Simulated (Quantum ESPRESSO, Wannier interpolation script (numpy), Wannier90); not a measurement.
# Strain and the Hall conductivities of Al2Au, part 2 of 2

Aim: follow the Hall conductivities of Al2Au as the cell is strained.

Quantum ESPRESSO and Wannier90; PBE, plane waves, spinors with spin–orbit coupling; Wannier interpolation.

So far. Step 2 (Self-consistent run, Quantum ESPRESSO): The run, held to time reversal, converged; its Fermi energy lies at 11.31 eV on this program's zero. Step 7 (The state with spin–orbit coupling, Quantum ESPRESSO): The run, held to time reversal, converged; its Fermi energy lies at 11.31 eV on this program's zero.

## 9. Berry-phase sums

Level of this step: Wannier interpolation of PBE plane-wave DFT on spinors with spin-orbit coupling, PseudoDojo norm-conserving fully relativistic potentials; rigid bands, intrinsic parts (Wannier interpolation script (numpy)).

The same sums are made on Wannier90's model.

berry.in

```
seed = w
model = wannier90
reduce_mesh = true
fermi_energy = 11.30814
temperature = 300
threads = 8
electrons = 17
meshes = 24 24 24  48 48 48  72 72 72
outer_window = 0.53 38.85
frozen_window = 0.53 14.31
l_leaves_out = 6  # p shells of the metals
broadening = 0.05
```

Run with:

```console
$ python berry.py berry.in
```

Output:

```text
Wannier interpolation of Berry-phase quantities

 bands 70, functions 34, k-points 64 (4 4 4), neighbours 12
 states in the outer window: 64 to 68; frozen: 16 to 22
 subspace: Omega_I = 32.4626 A^2 [...]; least singular value of the projections 1.93e-01; [...]; share on the trial orbitals 0.8662
 total spread 58.5766 A^2
   n      centre (A)                     spread (A^2)
   1    1.5230    1.5230    1.4550     1.7728
   2    1.5230    1.5230    1.4550     1.7728
   3    1.5230    1.5230    1.4550     1.9813
   4    1.5230    1.5230    1.4550     1.9813
   5    1.5230    1.5230    1.4550     2.0129
   6    1.5230    1.5230    1.4550     2.0129
[...]
sums are averaged over 32 operations of the point group (16 with time reversal)
 Fermi level of the model for 17 electrons at 300 K: 11.2173 eV (-91 meV from the typed one)
 model ready after 4 s

 anomalous Hall conductivity at the Fermi level (S/cm)
   mesh            T = 0: yz          zx          xy    |  T: yz          zx          xy       seconds   points summed
   24   24   24          0.0         0.0         0.0  |         0.0         0.0         0.0       4.6     13824
   48   48   48          0.0         0.0         0.0  |         0.0         0.0         0.0       3.7     10432
   72   72   72          0.0         0.0         0.0  |         0.0         0.0         0.0      10.3     30720
 mesh 24 24 24: spin Hall z:xy x:yz y:zx     483.6     504.1     465.7; orbital      -2.6     -80.9    -111.7; Nernst   0.000   0.000   0.000
 mesh 48 48 48: spin Hall z:xy x:yz y:zx     472.1     500.8     456.8; orbital       4.5     -80.4    -115.0; Nernst   0.000   0.000   0.000
 mesh 72 72 72: spin Hall z:xy x:yz y:zx     497.4     501.8     476.2; orbital      -7.2     -81.3    -108.5; Nernst   0.000   0.000   0.000
 largest part removed by the averaging on the shifted mesh 24 24 24 (noise of model and mesh): ahc 0, shc 12, ohc 11

 at the Fermi level, T = 300 K: states below 17.001, density of states 0.880 /eV a cell
[...]
plasma energies xx yy zz (eV):    7.211    7.211    6.921
[...]
spin Hall conductivity ((hbar/e) S/cm); rows current, columns field
   x         0.0        0.0        0.0
             0.0        0.0      501.8
             0.0     -476.2        0.0
   y         0.0        0.0     -501.8
             0.0        0.0        0.0
           476.2        0.0        0.0
   z         0.0      497.4        0.0
          -497.4        0.0        0.0
             0.0        0.0        0.0
 orbital (atom-centred) Hall conductivity ((hbar/e) S/cm); rows current, columns field
   x         0.0        0.0        0.0
             0.0        0.0      -81.3
             0.0      108.5        0.0
   y         0.0        0.0       81.3
             0.0        0.0        0.0
          -108.5        0.0        0.0
   z         0.0       -7.2        0.0
             7.2        0.0        0.0
             0.0        0.0        0.0
[...]
done after 23 s
```

The job ended after 23 s (8 threads of Arm Neoverse V2, shared host; peak memory 0.36 GiB).

Counting electrons on the dense mesh moves the Fermi energy by -91 meV from the typed one; the mesh and smearing of the self-consistent run and the miss of the model all enter. All sums of the script use the moved value.

The model follows the run's bands within 1.5 eV of the Fermi energy to 46 meV r.m.s. and 123 meV at worst, inside the 50 and 400 meV that were set as limits.

On the meshes from coarse to fine the spin Hall component z:xy at 300 K reads 484, 472 and 497 (hbar/e) S/cm. The last step changes it by about 5 %.

## 10. The other members

The remaining members follow the same steps, on meshes that follow the cell. Their meshes and the values on the three meshes of the zone sum are listed; a run whose values don't stand shows the reason.

```
                run  SCF mesh  Wannier mesh  finest sum  spin Hall value on the three meshes
axial strain -0.010     6×6×6         4×4×4    72×72×72                        514, 519, 518
axial strain +0.020     6×6×6         4×4×4    72×72×72                        506, 505, 506
axial strain +0.040     6×6×6         4×4×4    72×72×72                        434, 436, 436
```

## 11. Side by side

```
                run  spin Hall conductivity ((hbar/e) S/cm)  miss along the path near the Fermi energy, r.m.s. (eV)
axial strain -0.030                                     497                                                  0.0458
axial strain -0.010                                     518                                                  0.0436
axial strain +0.020                                     506                                                  0.0465
axial strain +0.040                                     436                                                  0.0455
```

The runs together, line z:xy. The spin Hall conductivity, z:xy by shift of the Fermi energy, zero at the neutral filling; values in (hbar/e) S/cm:

```
shift of the Fermi energy (eV)  axial strain -0.030  axial strain -0.010  axial strain +0.020  axial strain +0.040
                         -1.50                  362                  322                  261                  231
                         -1.35                  396                  358                  298                  272
                         -1.20                  431                  395                  334                  310
                         -1.05                  464                  433                  372                  348
                         -0.90                  494                  470                  409                  385
                         -0.75                  519                  504                  445                  419
                         -0.60                  537                  532                  478                  448
                         -0.45                  548                  552                  506                  470
                         -0.30                  547                  560                  526                  481
                         -0.15                  528                  551                  529                  474
                          0.00                  497                  518                  506                  436
                          0.15                  404                  453                  446                  372
                          0.30                  323                  364                  362                  299
                          0.45                  227                  268                  275                  231
                          0.60                  146                  187                  198                  172
                          0.75                 81.6                  105                  140                  128
                          0.90                 35.4                 41.1                  105                  100
                          1.05                 -1.6                   14                 78.5                 81.4
                          1.20                -36.5                -11.4                   53                 66.2
                          1.35                -71.8                -40.9                 45.2                 55.1
                          1.50                 -110                -63.1                 14.6                   49
```

The three components z:xy, x:yz and y:zx, in (ħ/e) S/cm:

```
                run  z:xy  x:yz  y:zx
axial strain -0.030   497   502   476
axial strain -0.010   518   528   521
axial strain +0.020   506   493   521
axial strain +0.040   436   422   477
```

## 12. Outcome

- spin Hall conductivity z:xy, axial strain -0.030: 497 (hbar/e) S/cm
- spin Hall conductivity z:xy, axial strain -0.010: 518 (hbar/e) S/cm
- spin Hall conductivity z:xy, axial strain +0.020: 506 (hbar/e) S/cm
- spin Hall conductivity z:xy, axial strain +0.040: 436 (hbar/e) S/cm

The component that moves most, x:yz, spans 422 to 528 (ħ/e) S/cm over the 4 runs whose values stand, and z:xy spans 436 to 518. Atoms moved with the cell and were not relaxed. Axial strain changes the main axis by the stated share at fixed volume. Only the intrinsic part is computed; wherever there are carriers, scattering adds side-jump and skew parts of either sign.

[Logs and program files are shortened in this print: banners, set-up blocks, solver, clock and traceback lines can be left out without a mark of their own.]

[Logs are printed without paths, hosts, clocks, repeated set-up lines and the standing remarks that a program may print on its own settings, such as how far it seeks lower states.]

[Hosts, paths, dates, database ids (printed as entryN), source tags and the programs' standing remarks are cut or masked in the printed files.]

[Where a cell is said to come from a database of computed structures, the database is the Materials Project.]

[Lattice constants of own cells that a recipe calls measured were typed without a cited source.]

[This study's Quantum ESPRESSO runs used version 7.5.]
